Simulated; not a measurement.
# What other settings do to the phonons of CsO (Immm), part 3 of 3

Wanted: the effect of changed and faulty phonon settings on CsO (Immm).

DFT LDA, scalar-relativistic, plane waves, PAW.

So far, highest frequency on the path or at a solved wavevector (cm⁻¹): step 4 (test: Gaussian smearing 0.01 eV) 868.

### 5. Test: looser force threshold

The change under test: looser force threshold. Small displacements give small forces, which a loose threshold can swamp. Against the base run the input also has finite displacements, to which this key belongs, in place of linear response, in the unit cell, no Raman tensors and a cap on SCF iterations.

The input, input.yaml:

```yaml
crystal:
  lattice:
    - [-2.0928214921, 3.1030796914, 3.6488005747]
    - [2.0928214921, -3.1030796914, 3.6488005747]
    - [2.0928214921, 3.1030796914, -3.6488005747]
  atoms:
    - { symbol: Cs, position: [0.7481859745, 0.7481859745, 0.0] }
    - { symbol: Cs, position: [0.2518140255, 0.2518140255, 0.0] }
    - { symbol: O, position: [0.6177142476, 0.0, 0.6177142476] }
    - { symbol: O, position: [0.3822857524, 0.0, 0.3822857524] }
kpoints:
  mp_grid: { grid: [8, 8, 8] }
hamiltonian:
  xc: lda
scf:
  occupations: { method: fixed }
  max_iter: 100
output:
  eigenvalues: true
phonons:
  method: fd
  dielectric: true
  rigid_motions: translations
  supercell: [1, 1, 1]
  dr2_threshold: 0.0001
  amplitude: 0.002
```

Launch:

```
$ dft run input.yaml --threads 4 --pin off --max-ram 7168MiB --backend cpu --events-out ev --progress --plain --runs-dir out
```

Numbers of over 12 decimals in the logs are rounded to 6 here.

Output:

```text
Warning: phonons.dr2_threshold = 1e-4 eV is looser than this run's default, which is 1e-7 eV or tighter. The error in the forces grows as the threshold's square root, so leave the key out unless less accurate forces are enough
[...]
Crystal: 4 atoms, lattice volume = 94.784 Å³
Basis set: ecut = 420 eV, 1849 PW (Γ)
Bands: 19, of which v1, the nominal top of the filled ones, is band 15 counted from 1 (14 counted from 0)
Symmetry: 8 space group operations
k-points: 95 of 512
[...]
SCF iter   1: F=—  HF=-12119.832095 eV  |F-HF|=—  |Δ(HF+E_count)|=         —  Δρ=1.57e-2  dr2=2.55e-1  ethr=1.77e-3  ⟨swp⟩=4.4  Hψ=8499  notcnv=0  defer=158
[...]
SCF iter   6: F=-12119.772317 eV  HF=-12119.772317 eV  |F-HF|=1.68e-7  |Δ(HF+E_count)|=   4.98e-8  Δρ=1.36e-5  dr2=1.95e-7  ethr=6.23e-9  ⟨swp⟩=7.1  Hψ=11841  notcnv=0
SCF 1 converged in 6 iterations: F = -12119.772317 eV  dr2 = 1.95e-7
[...]
Basis set: ecut = 420 eV, 1849 PW (Γ), exchange–correlation on 72×72×72 points (8 copies of the dense FFT grid, shifted against one another)
k-points: 260 of 512 (irreducible under 1 space group operation, time reversal used)
[...]
iter 1 solved again at ethr=2.34e-7 eV; its pass at ethr=3.10e-3 eV (dr2=7.02e-5 eV) is discarded
[...]
SCF iter   4: F=-12119.772318 eV  HF=-12119.772318 eV  |F-HF|=1.27e-11  |Δ(HF+E_count)|=  3.04e-10  Δρ=3.91e-7  dr2=6.63e-11  ethr=1.00e-12  ⟨swp⟩=5.7  Hψ=25496  notcnv=0
SCF 2 converged in 4 iterations: F = -12119.772318 eV  dr2 = 6.63e-11
[...]
Symmetry: 1 space group operations
k-points: 260 of 512 (time reversal used)
[...]
SCF iter   2: F=-12119.772310 eV  HF=-12119.772311 eV  |F-HF|=1.23e-6  |Δ(HF+E_count)|=   1.91e-6  Δρ=3.84e-5  dr2=1.39e-6  ethr=1.34e-8  ⟨swp⟩=5.0  Hψ=20804  notcnv=0
SCF 3 converged in 2 iterations: F = -12119.772310 eV  dr2 = 1.39e-6
[...]
SCF iter   2: F=-12119.772309 eV  HF=-12119.772312 eV  |F-HF|=3.15e-6  |Δ(HF+E_count)|=   1.61e-7  Δρ=6.01e-5  dr2=3.42e-6  ethr=1.32e-8  ⟨swp⟩=5.4  Hψ=21149  notcnv=0
SCF 4 converged in 2 iterations: F = -12119.772309 eV  dr2 = 3.42e-6
[...]
SCF iter   4: F=-12119.772298 eV  HF=-12119.772299 eV  |F-HF|=7.65e-7  |Δ(HF+E_count)|=   1.12e-6  Δρ=6.20e-5  dr2=1.21e-6  ethr=2.67e-8  ⟨swp⟩=5.0  Hψ=20680  notcnv=0
SCF 5 converged in 4 iterations: F = -12119.772298 eV  dr2 = 1.21e-6
[...]
SCF iter   2: F=-12119.772297 eV  HF=-12119.772298 eV  |F-HF|=8.54e-7  |Δ(HF+E_count)|=   2.55e-8  Δρ=4.37e-5  dr2=1.03e-6  ethr=3.89e-9  ⟨swp⟩=5.0  Hψ=20800  notcnv=0
SCF 6 converged in 2 iterations: F = -12119.772297 eV  dr2 = 1.03e-6
SCF converged after 6 iterations
Free energy (F): -12119.772317 eV
[...]
Internal energy: -12119.772317 eV  (E = F + TS)
E sigma→0 (E₀):  -12119.772317 eV
Fermi energy:    7.473729 eV
[...]
--- Forces (eV/Å), atoms counted from 1 ---
  atom   1  Cs    -0.00000000     0.00000000    -0.00025169
  atom   2  Cs     0.00000000     0.00000000     0.00025169
  atom   3  O     -0.00000000    -0.00033754     0.00000000
  atom   4  O      0.00000000     0.00033754    -0.00000000
  max |Σ_I F_I| component: 0.00e0 eV/Å
--- Band table (eV; the first three rows and the last of 95) ---
  k-point 0: bands = [... 11 lower, 3.1670, 3.2733, 6.5329, 7.4737, 9.2864, 9.5805, 10.1774, 11.5893]
  k-point 1: bands = [... 11 lower, 3.1920, 3.4092, 6.5453, 7.3706, 9.4310, 10.0931, 10.4557, 11.8319]
  k-point 2: bands = [... 11 lower, 3.3063, 3.6351, 6.5721, 7.0725, 9.8433, 10.6299, 11.2572, 11.7834]
  k-point 94: bands = [... 11 lower, 3.0231, 3.5861, 6.6364, 6.8541, 9.2495, 11.2527, 11.3138, 11.4168]
--- Phonons: 4 displaced members + reference (amplitude 0.002 Å, Σ member SCF iterations 10) ---
  symmetry images taken by strict's conditions (phonons.symmetry_images: auto; settled by the asymmetry read); asymmetry of the core-correction force 1.2e-6 eV/Å at the most on a site, 2.5e-6 eV/Å summed over every site of the supercell
  ASR residual: 3.524e-1 → 0.000e0 eV/Å²; symmetrization residual: 5.665e-2 eV/Å²
  largest component of a force at the reference: 3.4e-4 eV/Å
  ASR residual per site (eV/Å²): 4.79e-2 4.79e-2 3.52e-1 3.52e-1
[...]
Unit cell's response to a homogeneous field, on a k mesh of 8×8×8: 3 representative field directions (Σ response iterations 25)
  ε∞ (high-frequency dielectric tensor):
        3.379470    -0.000000    -0.000000
        0.000000     3.516019    -0.000000
       -0.000000     0.000000     3.421589
  ε⁰ (static dielectric tensor: ions relaxed, cell fixed):
        7.085191     0.000000    -0.000000
        0.000000     8.123425     0.000000
       -0.000000     0.000000     7.304385
  ε⁰ − ε∞ (ionic part):
        3.705721     0.000000    -0.000000
        0.000000     4.607406     0.000000
       -0.000000     0.000000     3.882796
[...]
that mode's ω² lies WITHIN that bound: the repairs may have decided a large share of ε⁰
  Born effective charges Z* (e; rows j = field, columns β = displacement):
    site 0:
         1.44919    0.00000   -0.00000
         0.00000    1.31101   -0.00000
         0.00000   -0.00000    1.37384
    site 1:
         1.44919    0.00000    0.00000
         0.00000    1.31101   -0.00000
         0.00000   -0.00000    1.37384
    site 2:
        -1.44919   -0.00000   -0.00000
        -0.00000   -1.31101    0.00000
        -0.00000    0.00000   -1.37384
    site 3:
        -1.44919   -0.00000   -0.00000
        -0.00000   -1.31101    0.00000
        -0.00000    0.00000   -1.37384
  Z* charge neutrality: 1.059e-5 e pre-enforcement
  k-mesh period / interband length: 33.5 Å / 1.17 Å = 28.62 at k = (0.0000, 0.0000, 0.0000), direct gap 1.812 eV — 14 or more, which is no proof of convergence
  optical modes at Γ without the LO–TO term, one row a degenerate level:
      ω (cm⁻¹)  modes    IR ((D/Å)²/amu)
         75.24      1             0.0000
         88.86      1             0.0000
        102.82      1             0.0000
        164.69      1             5.5536
        165.51      1             0.0000
        188.00      1             6.0987
        202.99      1             6.7860
        279.11      1             0.0000
        858.67      1             0.0000
  optical modes at Γ + LO–TO along q̂ = [1.0000, 0.0000, 0.0000]:
      ω (cm⁻¹)  modes    IR ((D/Å)²/amu)
         75.24      1             0.0000
         88.86      1             0.0000
        102.82      1             0.0000
        164.69      1             5.5536
        165.51      1             0.0000
        188.00      1             6.0987
        279.11      1             0.0000
        293.92      1             6.7860
        858.67      1             0.0000
  optical modes at Γ + LO–TO along q̂ = [0.0000, 1.0000, 0.0000]:
      ω (cm⁻¹)  modes    IR ((D/Å)²/amu)
         75.24      1             0.0000
[...]
250.33      1             5.5536
        279.11      1             0.0000
        858.67      1             0.0000
  optical modes at Γ + LO–TO along q̂ = [0.0000, 0.0000, 1.0000]:
      ω (cm⁻¹)  modes    IR ((D/Å)²/amu)
         75.24      1             0.0000
         88.86      1             0.0000
        102.82      1             0.0000
        164.69      1             5.5536
        165.51      1             0.0000
        202.99      1             6.7860
        274.69      1             6.0987
        279.11      1             0.0000
        858.67      1             0.0000
[...]
```

It took 4.1 min on 4 threads of Arm Neoverse N1, shared host; peak memory 2.1 GiB.

The run finished. A setting was moved off its sound value on purpose, so it serves as a test and not as the result.

The fault put into the input: a force threshold too loose for the displacement.

### 6. Outcome

```yaml
highest_optical_mode_at_the_zone_centre_no_lo_to_term_base: 868 cm⁻¹
lowest_optical_zone_centre_mode_base: 75.2 cm⁻¹
highest_optical_mode_at_the_zone_centre_no_lo_to_term_gaussian_smearing_0p01_ev: 868 cm⁻¹
lowest_optical_zone_centre_mode_gaussian_smearing_0p01_ev: 75.2 cm⁻¹
```

In words: Of the tests that ran, the largest move (9.4 cm⁻¹) comes with looser force threshold. With Fermi-Dirac smearing 0.25 eV the run ended with an error. With Gaussian smearing 0.01 eV the modes at Γ move by less than 0.1 cm⁻¹. The gap is many times the width, so the smearing changes the occupations by next to nothing. With finite displacements and looser force threshold in place of linear response, the modes at Γ move by up to 9.4 cm⁻¹, and the result is not to be trusted. Spin-orbit coupling is left out, which can matter for the heavy elements here. These are harmonic frequencies at zero temperature: anharmonic shifts, linewidths and thermal expansion are left out.

[Logs are printed without paths, hosts, clocks, repeated set-up lines and the standing remarks that a program may print on its own settings, such as how far it seeks lower states.]

[Hosts, paths, dates, database ids (printed as entryN), source tags and the programs' standing remarks are cut or masked in the printed files.]
